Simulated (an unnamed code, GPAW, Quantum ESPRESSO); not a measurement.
# Angle-resolved view of monolayer P, part 4 of 7

Wanted: the bands by layer, the work function or ionisation potential, and valence spectra of monolayer P.

unnamed code, Quantum ESPRESSO 7.5 and GPAW 26.7.0; DFT, PBE, plane-wave PAW, default files, scalar-relativistic (the session's first sound run).

So far, gap on the k-mesh (eV): step 2 (the crystal that the slab is cut from, PBE) 0.156; step 3 (relaxation, PBE) 0.741; step 4 (bands by layer, PBE) 0.741; step 5 (the same cell in Quantum ESPRESSO) 0.747.

## 7. Projected DOS and spectra

Level of this step: DFT, PBE, plane waves, ultrasoft GBRV pseudopotentials, scalar-relativistic (Quantum ESPRESSO).

projwfc.x splits the states by atom and shell, which the spectra need, since each shell has its own cross section.

Input file projwfc.in:

```
&projwfc
  prefix = 'pes'
  outdir = './tmp'
  filpdos = 'pes'
  ngauss = 0
  degauss = 0.00882
  DeltaE = 0.05
  Emin = -30.89
  Emax = 11.11
/
```

Run with:

```
$ OMP_NUM_THREADS=1 mpirun -n 4 projwfc.x -in projwfc.in > projwfc.out
```

Output:

```text
[banner, memory and clock lines left out]
Program PROJWFC v.7.5 starts

          URL

     ./tmp/pes.save/

     IMPORTANT: XC functional enforced from input :
     Exchange-correlation= PBE
                           (   1   4   3   4   0   0   0)
     Any further DFT definition will be discarded
     Please, verify this is what you really want

     negative rho (up, down):  2.640E-04 0.000E+00

     Gaussian broadening (read from input): ngauss,degauss=   0    0.008820

     Calling projwave ....
     one sub-group per band group will be used

     linear algebra parallelized on   4 procs

  Problem Sizes
  natomwfc =           16
  nx       =            8
  nbnd     =           18
  nkstot   =           20
  npwx     =         1878
  nkb      =           72

     Atomic states used for projection
     (read from pseudopotential files):

     state #   1: atom   1 (P  ), wfc  1 (l=0 m= 1)
     state #   2: atom   1 (P  ), wfc  2 (l=1 m= 1)
     state #   3: atom   1 (P  ), wfc  2 (l=1 m= 2)
     state #   4: atom   1 (P  ), wfc  2 (l=1 m= 3)
     state #   5: atom   2 (P  ), wfc  1 (l=0 m= 1)
     state #   6: atom   2 (P  ), wfc  2 (l=1 m= 1)
     state #   7: atom   2 (P  ), wfc  2 (l=1 m= 2)
     state #   8: atom   2 (P  ), wfc  2 (l=1 m= 3)
     state #   9: atom   3 (P  ), wfc  1 (l=0 m= 1)
     state #  10: atom   3 (P  ), wfc  2 (l=1 m= 1)
     state #  11: atom   3 (P  ), wfc  2 (l=1 m= 2)
     state #  12: atom   3 (P  ), wfc  2 (l=1 m= 3)
     state #  13: atom   4 (P  ), wfc  1 (l=0 m= 1)
     state #  14: atom   4 (P  ), wfc  2 (l=1 m= 1)
     state #  15: atom   4 (P  ), wfc  2 (l=1 m= 2)
     state #  16: atom   4 (P  ), wfc  2 (l=1 m= 3)

 k =   0.0000000000  0.0000000000  0.0000000000
==== e(   1) =   -16.45291 eV ====
     psi = 0.221*[#   1]+0.221*[#   5]+0.221*[#   9]+0.221*[#  13]+0.023*[#   2]
          +0.023*[#   6]+0.023*[#  10]+0.023*[#  14]+0.005*[#   3]+0.005*[#   7]
          +0.005*[#  11]+0.005*[#  15]
    |psi|^2 = 0.998
==== e(   2) =   -13.80329 eV ====
     psi = 0.197*[#   1]+0.197*[#   5]+0.197*[#   9]+0.197*[#  13]+0.034*[#   3]
          +0.034*[#   7]+0.034*[#  11]+0.034*[#  15]+0.018*[#   2]+0.018*[#   6]
          +0.018*[#  10]+0.018*[#  14]
    |psi|^2 = 0.993
==== e(   3) =   -10.30329 eV ====
     psi = 0.169*[#   1]+0.169*[#   5]+0.169*[#   9]+0.169*[#  13]+0.048*[#   3]
          +0.048*[#   7]+0.048*[#  11]+0.048*[#  15]+0.032*[#   2]+0.032*[#   6]
          +0.032*[#  10]+0.032*[#  14]
    |psi|^2 = 0.993
==== e(   4) =    -7.05818 eV ====
     psi = 0.184*[#   2]+0.184*[#   6]+0.184*[#  10]+0.184*[#  14]+0.048*[#   3]
          +0.048*[#   7]+0.048*[#  11]+0.048*[#  15]+0.011*[#   1]+0.011*[#   5]
          +0.011*[#   9]+0.011*[#  13]
    |psi|^2 = 0.973
==== e(   5) =    -5.96944 eV ====
     psi = 0.168*[#   3]+0.168*[#   7]+0.168*[#  11]+0.168*[#  15]+0.069*[#   2]
          +0.069*[#   6]+0.069*[#  10]+0.069*[#  14]+0.008*[#   1]+0.008*[#   5]
          +0.008*[#   9]+0.008*[#  13]
    |psi|^2 = 0.979
==== e(   6) =    -5.77620 eV ====
     psi = 0.175*[#   1]+0.175*[#   5]+0.175*[#   9]+0.175*[#  13]+0.048*[#   3]
          +0.048*[#   7]+0.048*[#  11]+0.048*[#  15]+0.025*[#   2]+0.025*[#   6]
          +0.025*[#  10]+0.025*[#  14]
    |psi|^2 = 0.993
==== e(   7) =    -4.80177 eV ====
     psi = 0.245*[#   4]+0.245*[#   8]+0.245*[#  12]+0.245*[#  16]
    |psi|^2 = 0.980
==== e(   8) =    -3.13066 eV ====
     psi = 0.190*[#   3]+0.190*[#   7]+0.190*[#  11]+0.190*[#  15]+0.038*[#   2]
          +0.038*[#   6]+0.038*[#  10]+0.038*[#  14]+0.018*[#   1]+0.018*[#   5]
          +0.018*[#   9]+0.018*[#  13]
    |psi|^2 = 0.981
==== e(   9) =    -3.08261 eV ====
     psi = 0.241*[#   4]+0.241*[#   8]+0.241*[#  12]+0.241*[#  16]
    |psi|^2 = 0.962
==== e(  10) =    -1.26135 eV ====
     psi = 0.199*[#   2]+0.199*[#   6]+0.199*[#  10]+0.199*[#  14]+0.026*[#   3]
          +0.026*[#   7]+0.026*[#  11]+0.026*[#  15]+0.012*[#   1]+0.012*[#   5]
          +0.012*[#   9]+0.012*[#  13]
    |psi|^2 = 0.951
==== e(  11) =    -0.51418 eV ====
     psi = 0.151*[#   2]+0.151*[#   6]+0.151*[#  10]+0.151*[#  14]+0.044*[#   3]
          +0.044*[#   7]+0.044*[#  11]+0.044*[#  15]+0.038*[#   1]+0.038*[#   5]
          +0.038*[#   9]+0.038*[#  13]
    |psi|^2 = 0.935
==== e(  12) =     0.23504 eV ====
     psi = 0.098*[#   3]+0.098*[#   7]+0.098*[#  11]+0.098*[#  15]+0.051*[#   1]
          +0.051*[#   5]+0.051*[#   9]+0.051*[#  13]+0.015*[#   2]+0.015*[#   6]
          +0.015*[#  10]+0.015*[#  14]
    |psi|^2 = 0.654
==== e(  13) =     1.39281 eV ====
     psi = 0.160*[#   3]+0.160*[#   7]+0.160*[#  11]+0.160*[#  15]+0.043*[#   1]
          +0.043*[#   5]+0.043*[#   9]+0.043*[#  13]+0.003*[#   2]+0.003*[#   6]
          +0.003*[#  10]+0.003*[#  14]
    |psi|^2 = 0.824
==== e(  14) =     2.15700 eV ====
     psi = 0.241*[#   4]+0.241*[#   8]+0.241*[#  12]+0.241*[#  16]
    |psi|^2 = 0.964
==== e(  15) =     3.04634 eV ====
     psi = 0.002*[#   3]+0.002*[#   7]+0.002*[#  11]+0.002*[#  15]
    |psi|^2 = 0.010
==== e(  16) =     3.11858 eV ====
     psi = 0.002*[#   3]+0.002*[#   7]+0.002*[#  11]+0.002*[#  15]
    |psi|^2 = 0.012
[...]
psi = 0.001*[#   3]+0.001*[#   7]+0.001*[#  11]+0.001*[#  15]
[...]
psi = 0.001*[#   2]+0.001*[#   6]+0.001*[#  10]+0.001*[#  14]
[...]
k =   0.0000000000  0.1671624802  0.0000000000
[...]
psi = 0.209*[#   1]+0.209*[#   5]+0.209*[#   9]+0.209*[#  13]+0.022*[#   2]
          +0.022*[#   6]+0.022*[#  10]+0.022*[#  14]+0.013*[#   4]+0.013*[#   8]
          +0.013*[#  12]+0.013*[#  16]+0.005*[#   3]+0.005*[#   7]+0.005*[#  11]
          +0.005*[#  15]
[...]
psi = 0.190*[#   1]+0.190*[#   5]+0.190*[#   9]+0.190*[#  13]+0.032*[#   3]
          +0.032*[#   7]+0.032*[#  11]+0.032*[#  15]+0.016*[#   2]+0.016*[#   6]
          +0.016*[#  10]+0.016*[#  14]+0.010*[#   4]+0.010*[#   8]+0.010*[#  12]
          +0.010*[#  16]
[...]
psi = 0.175*[#   1]+0.175*[#   5]+0.175*[#   9]+0.175*[#  13]+0.037*[#   3]
          +0.037*[#   7]+0.037*[#  11]+0.037*[#  15]+0.031*[#   2]+0.031*[#   6]
[...]
+0.004*[#  16]
[...]
psi = 0.183*[#   2]+0.183*[#   6]+0.183*[#  10]+0.183*[#  14]+0.049*[#   3]
[...]
+0.003*[#  16]
[...]
psi = 0.182*[#   1]+0.182*[#   5]+0.182*[#   9]+0.182*[#  13]+0.023*[#   4]
[...]
+0.021*[#  15]
[...]
+0.008*[#   9]+0.008*[#  13]
[...]
+0.028*[#   7]+0.028*[#  11]+0.028*[#  15]
[...]
+0.003*[#  14]
[...]
+0.019*[#   9]+0.019*[#  13]
[...]
+0.011*[#  11]+0.011*[#  15]
[...]
+0.035*[#   9]+0.035*[#  13]
[...]
+0.004*[#  11]+0.004*[#  15]
[...]
+0.003*[#  14]
[...]
+0.002*[#  14]
[...]
psi = 0.001*[#   3]+0.001*[#   7]+0.001*[#  11]+0.001*[#  15]
[...]
+0.009*[#   5]+0.009*[#   9]+0.009*[#  13]
[...]
+0.001*[#   7]+0.001*[#  11]+0.001*[#  15]
[...]
k =   0.0000000000  0.3343249603  0.0000000000
[...]
+0.003*[#  15]
[...]
+0.013*[#  14]
[...]
+0.014*[#  15]
[...]
+0.004*[#  13]
[...]
+0.004*[#  13]
[...]
+0.014*[#  14]
[...]
+0.011*[#  16]
[...]
+0.022*[#  14]
[...]
+0.001*[#  12]+0.001*[#  15]+0.001*[#  16]
[...]
+0.002*[#   7]+0.002*[#  11]+0.002*[#  15]
[...]
k =   0.0000000000  0.5014874405  0.0000000000
[...]
+0.001*[#   7]+0.001*[#  11]+0.001*[#  15]
[...]
+0.002*[#   7]+0.002*[#  11]+0.002*[#  15]
[...]
k =   0.0000000000 -0.6686499206  0.0000000000
[...]
+0.003*[#   5]+0.003*[#   9]+0.003*[#  13]
[...]
+0.003*[#   5]+0.003*[#   9]+0.003*[#  13]
[...]
k =   0.1666666667  0.0000000000  0.0000000000
[...]
psi = 0.245*[#   4]+0.245*[#   8]+0.245*[#  12]+0.245*[#  16]
[...]
psi = 0.241*[#   4]+0.241*[#   8]+0.241*[#  12]+0.241*[#  16]
[...]
+0.060*[#   5]+0.060*[#   9]+0.060*[#  13]
[...]
psi = 0.238*[#   4]+0.238*[#   8]+0.238*[#  12]+0.238*[#  16]
[...]
+0.001*[#   6]+0.001*[#  10]+0.001*[#  14]
[...]
psi = 0.219*[#   4]+0.219*[#   8]+0.219*[#  12]+0.219*[#  16]
[...]
k =   0.1666666667  0.1671624802  0.0000000000
[...]
+0.002*[#   6]+0.002*[#  10]+0.002*[#  14]
[...]
k =   0.1666666667  0.3343249603  0.0000000000
[...]
k =   0.1666666667  0.5014874405  0.0000000000
[...]
k =   0.1666666667 -0.6686499206  0.0000000000
[...]
k =   0.3333333333  0.0000000000  0.0000000000
[...]
psi = 0.244*[#   4]+0.244*[#   8]+0.244*[#  12]+0.244*[#  16]
[...]
psi = 0.242*[#   4]+0.242*[#   8]+0.242*[#  12]+0.242*[#  16]
[...]
psi = 0.234*[#   4]+0.234*[#   8]+0.234*[#  12]+0.234*[#  16]
[...]
psi = 0.221*[#   4]+0.221*[#   8]+0.221*[#  12]+0.221*[#  16]
[...]
+0.001*[#   6]+0.001*[#  10]+0.001*[#  14]
[...]
k =   0.3333333333  0.1671624802  0.0000000000
[...]
+0.002*[#   6]+0.002*[#  10]+0.002*[#  14]
[...]
k =   0.3333333333  0.3343249603  0.0000000000
[...]
psi = 0.004*[#   2]+0.004*[#   6]+0.004*[#  10]+0.004*[#  14]
[...]
k =   0.3333333333  0.5014874405  0.0000000000
[...]
k =   0.3333333333 -0.6686499206  0.0000000000
[...]
k =  -0.5000000000  0.0000000000  0.0000000000
[...]
psi = 0.243*[#   4]+0.243*[#   8]+0.243*[#  12]+0.243*[#  16]
[...]
psi = 0.243*[#   4]+0.243*[#   8]+0.243*[#  12]+0.243*[#  16]
[...]
psi = 0.229*[#   4]+0.229*[#   8]+0.229*[#  12]+0.229*[#  16]
[...]
psi = 0.229*[#   4]+0.229*[#   8]+0.229*[#  12]+0.229*[#  16]
[...]
k =  -0.5000000000  0.1671624802  0.0000000000
[...]
k =  -0.5000000000  0.3343249603  0.0000000000
[...]
+0.023*[#   9]+0.023*[#  13]
[...]
+0.023*[#   9]+0.023*[#  13]
[...]
k =  -0.5000000000  0.5014874405  0.0000000000
[...]
k =  -0.5000000000 -0.6686499206  0.0000000000
[...]
+0.021*[#  10]+0.021*[#  14]
[...]
+0.021*[#  10]+0.021*[#  14]
[...]
+0.063*[#  10]+0.063*[#  14]
[...]
+0.063*[#  10]+0.063*[#  14]
[...]
+0.020*[#  16]
[...]
+0.020*[#  16]
[...]
==== e(  11) =     1.14710 eV ====
     psi = 0.136*[#   2]+0.136*[#   6]+0.136*[#  10]+0.136*[#  14]+0.027*[#   1]
[...]
+0.007*[#  15]
    |psi|^2 = 0.710
==== e(  12) =     1.14710 eV ====
     psi = 0.136*[#   2]+0.136*[#   6]+0.136*[#  10]+0.136*[#  14]+0.027*[#   1]
[...]
+0.007*[#  15]
    |psi|^2 = 0.710
==== e(  13) =     3.03090 eV ====
     psi = 0.115*[#   3]+0.115*[#   7]+0.115*[#  11]+0.115*[#  15]+0.095*[#   4]
[...]
+0.007*[#   9]+0.007*[#  13]
    |psi|^2 = 0.872
==== e(  14) =     3.03090 eV ====
     psi = 0.115*[#   3]+0.115*[#   7]+0.115*[#  11]+0.115*[#  15]+0.095*[#   4]
[...]
+0.007*[#   9]+0.007*[#  13]
    |psi|^2 = 0.872
==== e(  15) =     4.43329 eV ====
     psi = 0.053*[#   4]+0.053*[#   8]+0.053*[#  12]+0.053*[#  16]+0.038*[#   3]
          +0.038*[#   7]+0.038*[#  11]+0.038*[#  15]+0.004*[#   1]+0.004*[#   5]
          +0.004*[#   9]+0.004*[#  13]+0.001*[#   2]+0.001*[#   6]+0.001*[#  10]
          +0.001*[#  14]
    |psi|^2 = 0.387
==== e(  16) =     4.43329 eV ====
     psi = 0.053*[#   4]+0.053*[#   8]+0.053*[#  12]+0.053*[#  16]+0.038*[#   3]
          +0.038*[#   7]+0.038*[#  11]+0.038*[#  15]+0.004*[#   1]+0.004*[#   5]
          +0.004*[#   9]+0.004*[#  13]+0.001*[#   2]+0.001*[#   6]+0.001*[#  10]
          +0.001*[#  14]
    |psi|^2 = 0.387
==== e(  17) =     4.85415 eV ====
     psi = 0.051*[#   2]+0.051*[#   6]+0.051*[#  10]+0.051*[#  14]+0.006*[#   3]
          +0.006*[#   7]+0.006*[#  11]+0.006*[#  15]+0.002*[#   4]+0.002*[#   8]
          +0.002*[#  12]+0.002*[#  16]+0.001*[#   1]+0.001*[#   5]+0.001*[#   9]
          +0.001*[#  13]
    |psi|^2 = 0.241
==== e(  18) =     4.85415 eV ====
     psi = 0.051*[#   2]+0.051*[#   6]+0.051*[#  10]+0.051*[#  14]+0.006*[#   3]
          +0.006*[#   7]+0.006*[#  11]+0.006*[#  15]+0.002*[#   4]+0.002*[#   8]
          +0.002*[#  12]+0.002*[#  16]+0.001*[#   1]+0.001*[#   5]+0.001*[#   9]
          +0.001*[#  13]
    |psi|^2 = 0.241

Lowdin Charges:

     Atom #   1: total charge =   4.9156, s =  1.6315,
     Atom #   1: total charge =   4.9156, p =  3.2841, pz=  1.1901, px=  1.1219, py=  0.9721,
     Atom #   2: total charge =   4.9156, s =  1.6315,
     Atom #   2: total charge =   4.9156, p =  3.2841, pz=  1.1901, px=  1.1219, py=  0.9721,
     Atom #   3: total charge =   4.9156, s =  1.6315,
     Atom #   3: total charge =   4.9156, p =  3.2841, pz=  1.1901, px=  1.1219, py=  0.9721,
     Atom #   4: total charge =   4.9156, s =  1.6315,
     Atom #   4: total charge =   4.9156, p =  3.2841, pz=  1.1901, px=  1.1219, py=  0.9721,
     Spilling Parameter:   0.0169
```

This step gave:

```
gap from the DOS mesh                          : 0.747 eV
share of occupied states in no projected shell : 0.0161 of the occupied states in the window
```

This run's widths, added to any smearing of the DOS itself: Gaussian 0.2 eV, Lorentzian 0.2 eV plus 0.08 an eV of depth. Intensity against binding energy, zero at the valence-band maximum; values in % of the maximum within 13 eV:

| binding energy (eV) | 21.2 eV | 40.8 eV | 60 eV | 1486.7 eV | 5414.7 eV |
| --- | --- | --- | --- | --- | --- |
| -1.0 | 2.79 | 3.21 | 3.05 | 2.96 | 2.18 |
| -0.5 | 4.66 | 5.03 | 4.90 | 4.47 | 3.15 |
| 0.0 | 17.8 | 17.1 | 17.5 | 14.1 | 8.79 |
| 0.5 | 33.8 | 33.6 | 33.8 | 28.5 | 18.7 |
| 1.0 | 80.3 | 80.0 | 80.3 | 68.0 | 44.8 |
| 1.5 | 98.9 | 99.4 | 99.3 | 84.9 | 56.5 |
| 2.0 | 83.8 | 82.7 | 83.3 | 69.7 | 45.5 |
| 2.5 | 61.1 | 57.0 | 59.0 | 45.9 | 27.7 |
| 3.0 | 92.5 | 86.0 | 89.2 | 69.3 | 41.8 |
| 3.5 | 88.4 | 85.9 | 87.3 | 71.6 | 45.8 |
| 4.0 | 68.9 | 73.0 | 71.3 | 64.6 | 45.3 |
| 4.5 | 68.0 | 73.5 | 71.2 | 66.0 | 47.0 |
| 5.0 | 78.0 | 75.0 | 76.6 | 62.0 | 39.0 |
| 5.5 | 63.6 | 59.6 | 61.6 | 48.2 | 29.2 |
| 6.0 | 46.3 | 50.3 | 48.7 | 45.2 | 32.3 |
| 6.5 | 26.5 | 39.9 | 34.0 | 42.1 | 36.1 |
| 7.0 | 16.2 | 30.2 | 24.0 | 34.2 | 31.2 |
| 7.5 | 18.4 | 40.9 | 30.9 | 48.5 | 46.0 |
| 8.0 | 18.8 | 47.4 | 34.6 | 57.7 | 55.8 |
| 8.5 | 21.8 | 59.2 | 42.4 | 73.1 | 71.4 |
| 9.0 | 24.7 | 72.4 | 51.0 | 90.6 | 89.3 |
| 9.5 | 25.0 | 77.2 | 54.0 | 97.3 | 96.3 |
| 10.0 | 17.5 | 57.7 | 40.2 | 72.8 | 72.2 |
| 10.5 | 10.6 | 42.5 | 29.3 | 54.0 | 53.9 |
| 11.0 | 6.82 | 41.8 | 28.3 | 53.9 | 54.2 |
| 11.5 | - | 51.6 | 34.4 | 67.2 | 68.1 |
| 12.0 | - | 68.8 | 45.5 | 90.2 | 91.7 |
| 12.5 | - | 74.4 | 49.1 | 97.7 | 99.5 |
| 13.0 | - | 67.9 | 44.8 | 89.2 | 90.8 |
| 13.5 | - | 60.9 | 40.1 | 80.0 | 81.4 |
| 14.0 | - | 53.5 | 35.1 | 70.4 | 71.9 |
| 14.5 | - | 46.2 | 30.1 | 61.1 | 62.5 |
| 15.0 | - | 34.9 | 22.6 | 46.3 | 47.5 |
| 15.5 | - | 17.4 | 11.3 | 23.1 | 23.7 |

Maxima picked by a test of local sharpness, so broad peaks and shoulders can be missing; peaks within 0.45 eV of a curve's cut are left out. Valence peaks, by row:

| photon energy (eV) | binding energy (eV) | height (% of the maximum within 13 eV) | main shell | its share (%) |
| --- | --- | --- | --- | --- |
| 21.2 | 9.252 | 26.29 | P 3p | 76.16 |
| 21.2 | 5.002 | 78.26 | P 3p | 97.34 |
| 21.2 | 3.252 | 100 | P 3p | 97.46 |
| 21.2 | 1.552 | 99.59 | P 3p | 96.77 |
| 40.8 | 12.4 | 74.85 | P 3s | 88.4 |
| 40.8 | 9.302 | 79.56 | P 3s | 81.55 |
| 40.8 | 4.902 | 76 | P 3p | 70.38 |
| 40.8 | 3.302 | 94.46 | P 3p | 73.04 |
| 40.8 | 1.552 | 100 | P 3p | 68.52 |
| 60 | 12.4 | 49.35 | P 3s | 79.1 |
| 60 | 9.302 | 55.72 | P 3s | 68.69 |
| 60 | 4.952 | 77 | P 3p | 83.35 |
| 60 | 3.252 | 97.19 | P 3p | 84.75 |
| 60 | 1.552 | 100 | P 3p | 81.43 |
| 1487 | 12.4 | 98.21 | P 3s | 94.68 |
| 1487 | 9.302 | 100 | P 3s | 91.16 |
| 1487 | 4.502 | 66.05 | P 3s | 57.69 |
| 1487 | 3.952 | 64.83 | P 3s | 55.75 |
| 1487 | 3.302 | 77.31 | P 3p | 53.71 |
| 1487 | 1.552 | 85.48 | P 3s | 51.76 |
| 5415 | 12.4 | 100 | P 3s | 98.75 |
| 5415 | 9.302 | 98.93 | P 3s | 97.86 |
| 5415 | 6.452 | 36.32 | P 3s | 92.71 |
| 5415 | 4.452 | 47.4 | P 3s | 86.07 |
| 5415 | 3.352 | 48 | P 3s | 79.61 |
| 5415 | 1.552 | 56.84 | P 3s | 82.65 |

Spectra as before, but with a recipe of its own (widths, and in some runs the light), which changes peak heights and what is resolved: Gaussian 0.2 eV, Lorentzian 0.2 eV plus 0.08 times the binding energy, linear light, analyser at 10°, emission 0° from the normal, Fermi edge at 300 K; some photon energies differ too.

(Continued in part 5 of 7.)

[Logs are printed without paths, hosts, clocks, repeated set-up lines and the standing remarks that a program may print on its own settings, such as how far it seeks lower states.]

[Hosts, paths, dates, database ids (printed as entryN), source tags and the programs' standing remarks are cut or masked in the printed files.]

[Maps of the electrostatic potential energy from the unnamed code leave out the sawtooth potential of an applied field or a dipole correction, so their vacuum need not be flat; work functions include it.]
